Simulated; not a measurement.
# T-CdBr2: band edges from 1 to 3 sheets (PBEsol)

How do the band edges of T-CdBr2 move as sheets are stacked?

All values are computed: unnamed code, PBEsol, plane waves, scalar-relativistic unless marked; slabs or sheets with vacuum, the vacuum level from the planar mean of the electrostatic potential.

```
sheets  ionisation potential (eV)  affinity (eV)  gap (eV)                                                gap on the path
     1                       7.16           3.81      3.35                                                    direct at Γ
     2                       7.14           4.07      3.07  nearly direct (the least direct gap, at Γ, is within 0.03 eV)
     3                       7.10           4.18      2.92                    indirect, from a point between K and Γ to Γ
```

From 1 to 3 sheets the gap goes from 3.35 to 2.92 eV: the valence top moves up by 0.06 eV and the conduction bottom down by 0.37 eV. Most of the change is in the conduction band. Levels whose orbitals reach out of the sheet split into bonding and antibonding partners across the gap between sheets, and the partner nearer the gap forms the new edge.

Kohn–Sham gaps are too small, and the added screening by further sheets, which shifts true quasiparticle edges, is missing.

Measured cost of this study's runs, whether or not they are used above (CdBr2, cutoff 420 eV), on shared hosts:

| run | level | atoms | k-mesh | hardware | wall time |
| --- | --- | --- | --- | --- | --- |
| relaxation of atoms | PBEsol+D3(BJ) | 3 | 6×6×1 | 4 threads of Intel Xeon Platinum 8488C (Sapphire Rapids) | 1.5 s |
| SCF, states at listed k-points, fields at the nuclei and DOS | PBEsol | 3 | 12×12×1 | 4 threads of Intel Xeon Platinum 8488C (Sapphire Rapids) | 4.9 s |
| relaxation of atoms | PBEsol+D3(BJ) | 6 | 6×6×1 | 4 threads of Intel Xeon Platinum 8488C (Sapphire Rapids) | 7.1 s |
| SCF, states at listed k-points, fields at the nuclei and DOS | PBEsol | 6 | 12×12×1 | 4 threads of Intel Xeon Platinum 8488C (Sapphire Rapids) | 14 s |
| relaxation of atoms | PBEsol+D3(BJ) | 9 | 6×6×1 | 4 threads of Arm Neoverse V1 | 12 s |
| SCF, states at listed k-points, fields at the nuclei and DOS | PBEsol | 9 | 12×12×1 | 4 threads of Arm Neoverse V1 | 31 s |

[Logs are printed without paths, hosts, clocks, repeated set-up lines and the standing remarks that a program may print on its own settings, such as how far it seeks lower states.]
